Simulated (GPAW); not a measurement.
# Local fields in the dielectric function of SiC (P6_3mc)

What do local fields and a kernel do to the response of SiC (P6_3mc)?

Method: PBE and many-body steps on it, plane waves, in GPAW 26.7.0.

**The experiments to reproduce.**

- ε∞ 5.84: z component (parallel to c); mid-infrared ellipsometry and optical Hall effect; 1.5 K; bulk crystal (semi-insulating substrate with epitaxial graphene on C-face) (“An integrated mid-infrared, far-infrared and terahertz optical Hall effect instrument”, 2014, arxiv:1401.5372).

- ε∞ 6: x,y component (perpendicular to c); mid-infrared ellipsometry and optical Hall effect; 1.5 K; bulk crystal (semi-insulating substrate with epitaxial graphene on C-face) (“An integrated mid-infrared, far-infrared and terahertz optical Hall effect instrument”, 2014, arxiv:1401.5372).

### Step 1. Set-up

The structure is hexagonal, space group P6_3mc (No. 186). Conventional cell: a = 3.077 Å, b = 3.077 Å, c = 15.098 Å, α = 90.00°, β = 90.00°, γ = 120.00°. Nearest to Si lie 4 C at 1.88 to 1.89 Å. Nearest to Si lie 4 C at 1.89 Å. Nearest to C lie 4 Si at 1.88 to 1.89 Å. C has 4 Si at 1.89 Å nearest. Farther neighbours are not listed.

As a file:

```xyz
12
Lattice="3.0766 0.0000 0.0000 -1.5383 2.6644 0.0000 0.0000 0.0000 15.0981" Properties=species:S:1:pos:R:3 pbc="T T T"
Si    0.0000    1.7763   12.5765
Si    1.5383    0.8881    5.0275
Si    1.5383    0.8881   10.0629
Si    0.0000    1.7763    2.5138
Si    0.0000    0.0000    7.5450
Si    0.0000    0.0000   15.0940
C     0.0000    0.0000   13.2013
C     0.0000    0.0000    5.6522
C     0.0000    1.7763   10.6894
C     1.5383    0.8881    3.1404
C     1.5383    0.8881    8.1759
C     0.0000    1.7763    0.6269
```

The cell and positions are those that the Materials Project relaxed with its own functionals (PBE, PBE+U or r2SCAN), kept fixed.

### Step 2. Empty states on the mesh, 9×9×2 mesh, 164 bands

This step: GPAW 26.7.0; DFT, PBE, plane waves, PAW.

The sums over transitions need many empty states on a uniform mesh; this step solves for them.

Contents of run.py:

```python
import json
import numpy as np
from gpaw.mpi import world
from gpaw import GPAW

calc = GPAW('gs.gpw').fixed_density(kpts={'size': (9, 9, 2), 'gamma': True},
    nbands=191,
    convergence={'bands': 164},
    txt='nscf.txt')
calc.write('full.gpw', mode='all')
res = {}
kpts = calc.get_ibz_k_points()
res['kpts'] = kpts
res['eigenvalues'] = [calc.get_eigenvalues(kpt=k) for k in range(len(kpts))]
res['n_electrons'] = calc.get_number_of_electrons()

if world.rank == 0:
    with open('result.json', 'w') as f:
        json.dump(res, f, default=lambda x: x.tolist())
```

On the command line:

```
mpirun -n 4 gpaw python run.py
```

Numbers of over 12 decimals in the logs are rounded to 6 here.

The program printed:

```text
Diagonalizing LCAO Hamiltonian
Converting LCAO to pw mode
convergence criteria:
- Maximum integral of absolute [eigenst]ate change: 4e-08 eV^2 / valence electron
maximum number of iterations: 100

SCF iterations
|iter     |     time |      energy | eigst |  dens |
|iter:   1|  |             | +4.05 |       |
|iter:   2|  |             | +2.87 |       |
|iter:   3|  |             | +1.79 |       |
[...]
|iter:  14|  |             | -6.48 |       |
|iter:  15|  |             | -7.09 |       |
|iter:  16|  |             | -7.43c|       |
SCF steps: 16
  __  _  _
 | _ |_)|_||  |
 |__||  | ||/\| - 26.7.0

Input parameters:
  mode=PW(ecut=600.0),
  convergence={'bands': 164},
  gpts=array([18, 18, 90]),
  kpts=MonkhorstPack(size=(9, 9, 2), gamma=True),
  maxiter=100,
  nbands=191,
  occupations=Occupations(name='fermi-dirac', width=0.001, fixmagmom=False),
  parallel={},
  xc=XC(name='PBE')
# Writing to full.gpw (mode='all')
  [... matrices ...]

timing:  # [seconds]
  Total: 0.113  # ━━━━━━━━━━━━━━━━━━━━━━━━━━━━━━━━━━━━━━━━━━━━━━━━━━━━━━━━━━━
```

Elapsed: 3.3 min, on 4 MPI ranks of Arm Neoverse V1, shared host; peak memory 1.4 GiB; 13 min of CPU time.

Numbers from this step:

- gap: 2.104 eV
- k of the valence top: 0, 0, 0
- k of the conduction bottom: 0.4444, 0, 0
- least direct gap: 3.175 eV
- k points computed: 24
- lowest point of the top converged band, above the valence top: 50.1088 eV

On this mesh the gap is 2.104 eV.

### Step 3. RPA response

The response function is computed on a frequency grid, with local fields up to the given cutoff.

This step: linear response, RPA, on PBE, plane waves, PAW.

Contents of run.py:

```python
import json
import numpy as np
from gpaw.mpi import world
from gpaw.response.df import DielectricFunction

df = DielectricFunction('full.gpw',
    ecut=50,
    nbands=164,
    eta=0.2,
    frequencies={'type': 'nonlinear', 'domega0': 0.05, 'omega2': 10.0},
    intraband=False,
    txt='df.txt')
res = {'optical': {}, 'eels': []}
for d in 'xz':
    y0, y = df.get_dielectric_function(direction=d, xc='RPA', filename=None)
    res['optical'][d] = [y0.real, y0.imag, y.real, y.imag]
res['w'] = df.get_frequencies()
for q_c in [[0.1111111111, 0, 0], [0.2222222222, 0, 0], [0.4444444444, 0, 0], [0.7777777778, 0, 0], [1.2222222222, 0, 0]]:
    res['eels'].append(df.get_eels_spectrum(q_c=q_c, xc='RPA', filename=None))

if world.rank == 0:
    with open('result.json', 'w') as f:
        json.dump(res, f, default=lambda x: x.tolist())
```

On the command line:

```
mpirun -n 4 gpaw python run.py
```

The program printed:

```text
Using integrator: PointIntegrator
NonLinearFrequencyDescriptor(from 0.000 to 71.529 eV, 362 points)
Nonperiodic BCs:  [False False False]
Using integrator: PointIntegrator
NonLinearFrequencyDescriptor(from 0.000 to 71.529 eV, 362 points)
Nonperiodic BCs:  [False False False]

Calculating chi0 body with:
    Ground state adapter containing:
    Number of spins: 1
    Number of kpoints: 162
    Number of irreducible kpoints: 24
    Number of completely occupied states: 24
    Number of partially occupied states: 24
    Occupied states memory: 10.6787109375 M / cpu

    Linear response parametrization:
    q_c: [0.0, 0.0, 0.0]
    Number of frequency points: 362
    Planewave cutoff: 50.0
    Number of bands: 164
    Number of planewaves: 95
    Broadening (eta): 0.2
    comm.size: 4
    kncomm.size: 4
    blockcomm.size: 1

    Memory estimate of potentially large arrays:
        chi0_wGG: 49.851227 M / cpu
Integrating chi0 body.

Symmetries of q_c:
    Direct symmetries (Uq -> q): 6
    Indirect symmetries (TUq -> q): 6
In total 12 allowed symmetries.

  [... matrices ...]
24 groups of equivalent kpoints. 85.185185% reduction.

Integral kind: spectral function

Calculating chi0 optical extensions with:
    Ground state adapter containing:
    Number of spins: 1
    Number of kpoints: 162
    Number of irreducible kpoints: 24
    Number of completely occupied states: 24
    Number of partially occupied states: 24
    Occupied states memory: 10.6787109375 M / cpu

    Linear response parametrization:
    Number of frequency points: 362
    Planewave cutoff: 50.0
    Number of bands: 164
    Number of planewaves: 95
    Broadening (eta): 0.2
Integrating chi0 head and wings.

Symmetries of q_c:
    Direct symmetries (Uq -> q): 6
    Indirect symmetries (TUq -> q): 6
In total 12 allowed symmetries.

  [... matrices ...]
24 groups of equivalent kpoints. 85.185185% reduction.

Integral kind: spectral function wings

Calculating chi0 body with:
    Ground state adapter containing:
    Number of spins: 1
    Number of kpoints: 162
    Number of irreducible kpoints: 24
    Number of completely occupied states: 24
    Number of partially occupied states: 24
    Occupied states memory: 10.6787109375 M / cpu

    Linear response parametrization:
    q_c: [0.1111111111, 0.0, 0.0]
    Number of frequency points: 362
    Planewave cutoff: 50.0
    Number of bands: 164
    Number of planewaves: 97
    Broadening (eta): 0.2
    comm.size: 4
    kncomm.size: 4
    blockcomm.size: 1

    Memory estimate of potentially large arrays:
        chi0_wGG: 51.972321 M / cpu
Integrating chi0 body.

Symmetries of q_c:
    Direct symmetries (Uq -> q): 2
    Indirect symmetries (TUq -> q): 0
In total 2 allowed symmetries.

  [... matrices ...]
90 groups of equivalent kpoints. 44.444444% reduction.

Integral kind: spectral function

[... 4 further calls ...]
```

The job ended after 3.7 min (4 MPI ranks; peak memory 1.9 GiB; 15 min of CPU time).

This step gave:

- ε at zero frequency: 6.889
- the same without local fields: 7.284

The static value is 6.89.

RPA, broadening 0.2 eV. The ε₂ by photon energy; read off at these points:

```tsv
photon energy (eV)	xx, no local fields	xx, local fields	zz, no local fields	zz, local fields
0.0	0	0	0	0
2.0	0.121	0.111	0.140	0.131
4.0	0.876	0.826	2.26	2.18
6.0	11.1	10.1	11.8	10.9
7.0	16.5	15.4	14.6	13.3
7.6	11.7	10.6	14.7	13.3
8.0	11.9	10.3	14.4	12.6
10.0	6.06	6.15	5.49	5.54
12.0	2.60	2.68	2.67	2.70
14.0	1.57	1.76	1.51	1.67
16.0	0.815	0.964	0.927	1.07
18.0	0.490	0.567	0.499	0.579
20.0	0.273	0.311	0.294	0.337
22.0	0.212	0.232	0.217	0.240
24.0	0.217	0.247	0.197	0.217
26.0	0.153	0.145	0.137	0.131
28.0	0.143	0.116	0.148	0.115
30.0	0.139	0.113	0.136	0.109
32.0	0.125	0.116	0.133	0.123
34.0	0.104	0.110	0.110	0.121
36.0	0.0939	0.107	0.0874	0.107
38.0	0.0855	0.102	0.0907	0.106
```

Optical limit, local fields. The loss function by energy loss; read off at these points:

```tsv
energy loss (eV)	xx	zz
0	0	0
2	0.00209	0.00229
4	0.00871	0.0201
6	0.0413	0.0525
8	0.0949	0.0787
10	0.108	0.125
12	0.234	0.229
14	0.269	0.274
16	0.414	0.433
18	0.733	0.770
20	1.66	1.68
22	4.27	4.13
24	2.56	3.03
26	1.46	1.32
28	0.613	0.598
30	0.416	0.392
32	0.334	0.349
34	0.282	0.304
36	0.239	0.250
38	0.211	0.218
```

RPA, local fields; q along the first reciprocal vector. -Im 1/eps(q) against energy loss; read off at these points:

```tsv
energy loss (eV)	q = 0.262 1/A	q = 0.524 1/A	q = 1.048 1/A	q = 1.834 1/A	q = 2.882 1/A
0.0	0	0	0	0	0
2.0	0.00198	0.00191	0.00182	0.00139	8.8e-4
4.0	0.00832	0.00936	0.0127	0.00912	0.00508
6.0	0.0366	0.0383	0.0365	0.0406	0.0299
8.0	0.0819	0.0724	0.0686	0.0807	0.0576
10.0	0.135	0.110	0.119	0.128	0.0909
12.0	0.167	0.164	0.171	0.192	0.108
14.0	0.295	0.263	0.216	0.205	0.113
16.0	0.403	0.395	0.303	0.262	0.127
18.0	0.734	0.692	0.526	0.306	0.144
20.0	1.52	1.37	0.946	0.408	0.181
22.0	3.64	2.75	1.25	0.553	0.203
24.0	2.82	3.00	1.37	0.537	0.239
24.4	2.82	3.06	1.44	0.545	0.247
26.0	1.60	1.91	1.88	0.594	0.229
26.4	1.27	1.58	1.91	0.585	0.234
28.0	0.720	0.897	1.55	0.637	0.247
30.0	0.476	0.586	1.14	0.754	0.268
32.0	0.370	0.435	0.806	0.785	0.259
34.0	0.320	0.371	0.685	0.813	0.296
36.0	0.270	0.332	0.536	0.894	0.331
38.0	0.237	0.274	0.386	0.809	0.327
```

### Step 4. ALDA response

This step: linear response, ALDA, on PBE, plane waves, PAW.

Contents of run.py:

```python
import json
import numpy as np
from gpaw.mpi import world
from gpaw.response.df import DielectricFunction

df = DielectricFunction('full.gpw',
    ecut=50,
    nbands=164,
    eta=0.2,
    frequencies={'type': 'nonlinear', 'domega0': 0.05, 'omega2': 10.0},
    intraband=False,
    txt='df.txt')
res = {'optical': {}, 'eels': []}
for d in 'xz':
    y0, y = df.get_dielectric_function(direction=d, xc='ALDA', filename=None)
    res['optical'][d] = [y0.real, y0.imag, y.real, y.imag]
res['w'] = df.get_frequencies()
for q_c in [[0.4444444444, 0, 0]]:
    res['eels'].append(df.get_eels_spectrum(q_c=q_c, xc='ALDA', filename=None))

if world.rank == 0:
    with open('result.json', 'w') as f:
        json.dump(res, f, default=lambda x: x.tolist())
```

On the command line:

```
mpirun -n 4 gpaw python run.py
```

The program printed:

```text
Using integrator: PointIntegrator
NonLinearFrequencyDescriptor(from 0.000 to 71.529 eV, 362 points)
Nonperiodic BCs:  [False False False]
Using integrator: PointIntegrator
NonLinearFrequencyDescriptor(from 0.000 to 71.529 eV, 362 points)
Nonperiodic BCs:  [False False False]

Calculating chi0 body with:
    Ground state adapter containing:
    Number of spins: 1
    Number of kpoints: 162
    Number of irreducible kpoints: 24
    Number of completely occupied states: 24
    Number of partially occupied states: 24
    Occupied states memory: 10.6787109375 M / cpu

    Linear response parametrization:
    q_c: [0.0, 0.0, 0.0]
    Number of frequency points: 362
    Planewave cutoff: 50.0
    Number of bands: 164
    Number of planewaves: 95
    Broadening (eta): 0.2
    comm.size: 4
    kncomm.size: 4
    blockcomm.size: 1

    Memory estimate of potentially large arrays:
        chi0_wGG: 49.851227 M / cpu
Integrating chi0 body.

Symmetries of q_c:
    Direct symmetries (Uq -> q): 6
    Indirect symmetries (TUq -> q): 6
In total 12 allowed symmetries.

  [... matrices ...]
24 groups of equivalent kpoints. 85.185185% reduction.

Integral kind: spectral function

Calculating chi0 optical extensions with:
    Ground state adapter containing:
    Number of spins: 1
    Number of kpoints: 162
    Number of irreducible kpoints: 24
    Number of completely occupied states: 24
    Number of partially occupied states: 24
    Occupied states memory: 10.6787109375 M / cpu

    Linear response parametrization:
    Number of frequency points: 362
    Planewave cutoff: 50.0
    Number of bands: 164
    Number of planewaves: 95
    Broadening (eta): 0.2
Integrating chi0 head and wings.

Symmetries of q_c:
    Direct symmetries (Uq -> q): 6
    Indirect symmetries (TUq -> q): 6
[...]
In total: 0.999954 of the surface norm square could be covered on average

    RSHE of atom 2
      (l,m)   max weight  avg weight  included
[...]
[... further lines of this kind ...]
      In total: 0.999956 of the surface norm square is covered on average
      In total: 0.999956 of the surface norm square could be covered on average

[...]
(4,-2)  0.00000000  0.00000000  yes
      (4,-1)  0.00000019  0.00000001  yes
[...]
[... further lines of this kind ...]
[...]
Calculating ALDA kernel
Calculating f(G)
    Calculating PAW corrections

[...]
[... matrices ...]

Calculating chi0 body with:
    Ground state adapter containing:
    Number of spins: 1
    Number of kpoints: 162
    Number of irreducible kpoints: 24
    Number of completely occupied states: 24
    Number of partially occupied states: 24
    Occupied states memory: 10.6787109375 M / cpu

    Linear response parametrization:
    q_c: [0.4444444444, 0.0, 0.0]
    Number of frequency points: 362
    Planewave cutoff: 50.0
    Number of bands: 164
    Number of planewaves: 101
    Broadening (eta): 0.2
    comm.size: 4
    kncomm.size: 4
    blockcomm.size: 1

    Memory estimate of potentially large arrays:
        chi0_wGG: 56.347076 M / cpu
Integrating chi0 body.

Symmetries of q_c:
    Direct symmetries (Uq -> q): 2
    Indirect symmetries (TUq -> q): 0
In total 2 allowed symmetries.

  [... matrices ...]
90 groups of equivalent kpoints. 44.444444% reduction.

Integral kind: spectral function

Calculating ALDA kernel
Calculating f(G)
    Calculating PAW corrections

[...]
RSHE of atom 10
      (l,m)   max weight  avg weight  included
      In total: 1.000000 of the surface norm square is covered on average
      In total: 1.000000 of the surface norm square could be covered on average

    RSHE of atom 11
      (l,m)   max weight  avg weight  included
      In total: 1.000000 of the surface norm square is covered on average
      In total: 1.000000 of the surface norm square could be covered on average
```

Run time: 75 s. Hardware: 4 MPI ranks; peak memory 1.9 GiB; 5 min of CPU time.

This step gave:

```yaml
eps_at_zero_frequency: 6.997
the_same_without_local_fields: 7.284
```

The static value is 7.00.

ALDA, broadening 0.2 eV. Table of ε₂ by photon energy; read off at these points:

```tsv
photon energy (eV)	xx, no local fields	xx, local fields	zz, no local fields	zz, local fields
0.0	0	0	0	0
2.0	0.121	0.114	0.140	0.134
4.0	0.876	0.845	2.26	2.21
6.0	11.1	10.4	11.8	11.1
7.0	16.5	15.6	14.6	13.5
7.6	11.7	10.8	14.7	13.6
8.0	11.9	10.7	14.4	13.0
10.0	6.06	6.18	5.49	5.58
12.0	2.60	2.68	2.67	2.72
14.0	1.57	1.73	1.51	1.65
16.0	0.815	0.933	0.927	1.04
18.0	0.490	0.548	0.499	0.561
20.0	0.273	0.301	0.294	0.325
22.0	0.212	0.228	0.217	0.235
24.0	0.217	0.234	0.197	0.207
26.0	0.153	0.145	0.137	0.130
28.0	0.143	0.121	0.148	0.122
30.0	0.139	0.123	0.136	0.119
32.0	0.125	0.124	0.133	0.133
34.0	0.104	0.114	0.110	0.125
36.0	0.0939	0.107	0.0874	0.104
38.0	0.0855	0.100	0.0907	0.104
```

### Step 5. RPA response, local-field cutoff (9×9×2 mesh, 164 bands, screening to 15 eV, broadening 0.2 eV)

This step: linear response, RPA, on PBE, plane waves, PAW.

Edit run.py of step 4 so:

```diff
@@ -6,3 +6,3 @@
 df = DielectricFunction('full.gpw',
-    ecut=50,
+    ecut=15,
     nbands=164,
@@ -14,3 +14,3 @@
 for d in 'xz':
-    y0, y = df.get_dielectric_function(direction=d, xc='ALDA', filename=None)
+    y0, y = df.get_dielectric_function(direction=d, xc='RPA', filename=None)
     res['optical'][d] = [y0.real, y0.imag, y.real, y.imag]
@@ -18,3 +18,3 @@
 for q_c in [[0.4444444444, 0, 0]]:
-    res['eels'].append(df.get_eels_spectrum(q_c=q_c, xc='ALDA', filename=None))
+    res['eels'].append(df.get_eels_spectrum(q_c=q_c, xc='RPA', filename=None))
```

On the command line:

```
mpirun -n 4 gpaw python run.py
```

The program printed:

```text
Using integrator: PointIntegrator
NonLinearFrequencyDescriptor(from 0.000 to 71.529 eV, 362 points)
Nonperiodic BCs:  [False False False]
Using integrator: PointIntegrator
NonLinearFrequencyDescriptor(from 0.000 to 71.529 eV, 362 points)
Nonperiodic BCs:  [False False False]

Calculating chi0 body with:
    Ground state adapter containing:
    Number of spins: 1
    Number of kpoints: 162
    Number of irreducible kpoints: 24
    Number of completely occupied states: 24
    Number of partially occupied states: 24
    Occupied states memory: 10.6787109375 M / cpu

    Linear response parametrization:
    q_c: [0.0, 0.0, 0.0]
    Number of frequency points: 362
    Planewave cutoff: 15.0
    Number of bands: 164
    Number of planewaves: 9
    Broadening (eta): 0.2
    comm.size: 4
    kncomm.size: 4
    blockcomm.size: 1

    Memory estimate of potentially large arrays:
        chi0_wGG: 0.447418 M / cpu
Integrating chi0 body.

Symmetries of q_c:
    Direct symmetries (Uq -> q): 6
    Indirect symmetries (TUq -> q): 6
In total 12 allowed symmetries.

  [... matrices ...]
24 groups of equivalent kpoints. 85.185185% reduction.

Integral kind: spectral function

Calculating chi0 optical extensions with:
    Ground state adapter containing:
    Number of spins: 1
    Number of kpoints: 162
    Number of irreducible kpoints: 24
    Number of completely occupied states: 24
    Number of partially occupied states: 24
    Occupied states memory: 10.6787109375 M / cpu

    Linear response parametrization:
    Number of frequency points: 362
    Planewave cutoff: 15.0
    Number of bands: 164
    Number of planewaves: 9
    Broadening (eta): 0.2
Integrating chi0 head and wings.

Symmetries of q_c:
    Direct symmetries (Uq -> q): 6
    Indirect symmetries (TUq -> q): 6
In total 12 allowed symmetries.

  [... matrices ...]
24 groups of equivalent kpoints. 85.185185% reduction.

Integral kind: spectral function wings

Calculating chi0 body with:
    Ground state adapter containing:
    Number of spins: 1
    Number of kpoints: 162
    Number of irreducible kpoints: 24
    Number of completely occupied states: 24
    Number of partially occupied states: 24
    Occupied states memory: 10.6787109375 M / cpu

    Linear response parametrization:
    q_c: [0.4444444444, 0.0, 0.0]
    Number of frequency points: 362
    Planewave cutoff: 15.0
    Number of bands: 164
    Number of planewaves: 16
    Broadening (eta): 0.2
    comm.size: 4
    kncomm.size: 4
    blockcomm.size: 1

    Memory estimate of potentially large arrays:
        chi0_wGG: 1.4140625 M / cpu
Integrating chi0 body.

Symmetries of q_c:
    Direct symmetries (Uq -> q): 2
    Indirect symmetries (TUq -> q): 0
In total 2 allowed symmetries.

  [... matrices ...]
90 groups of equivalent kpoints. 44.444444% reduction.

Integral kind: spectral function
```

It took 62 s on 4 MPI ranks; peak memory 1.5 GiB.

Numbers from this step:

```yaml
eps_at_zero_frequency: 7.283
the_same_without_local_fields: 7.284
```

The static value is 7.28.

RPA, broadening 0.2 eV. Table of ε₂ by photon energy; read off at these points:

```tsv
photon energy (eV)	xx, no local fields	xx, local fields	zz, no local fields	zz, local fields
0.0	0	0	0	0
2.0	0.121	0.121	0.140	0.140
4.0	0.876	0.876	2.26	2.25
6.0	11.1	11.1	11.8	11.8
7.0	16.5	16.5	14.6	14.7
7.6	11.7	11.7	14.7	14.7
8.0	11.9	11.9	14.4	14.4
10.0	6.06	6.06	5.49	5.54
12.0	2.60	2.60	2.67	2.68
14.0	1.57	1.57	1.51	1.51
16.0	0.815	0.815	0.927	0.916
18.0	0.490	0.490	0.499	0.502
20.0	0.273	0.273	0.294	0.294
22.0	0.212	0.212	0.217	0.218
24.0	0.217	0.217	0.197	0.197
26.0	0.153	0.153	0.137	0.137
28.0	0.143	0.143	0.148	0.148
30.0	0.139	0.139	0.136	0.135
32.0	0.125	0.125	0.133	0.134
34.0	0.104	0.104	0.110	0.111
36.0	0.0939	0.0939	0.0874	0.0871
38.0	0.0855	0.0855	0.0907	0.0907
```

(Part 1 of 2 ends here.)

[Paths, hosts, dates, memory and timing lines, banners, echoed tables and standing remarks are left out of the program output.]

[Logs are printed without paths, hosts, clocks, repeated set-up lines and the standing remarks that a program may print on its own settings, such as how far it seeks lower states.]

[Runs of the session that timed out or met a known fault of the program may be left out.]

[Hosts, paths, dates, database ids (printed as entryN), source tags and the programs' standing remarks are cut or masked in the printed files.]
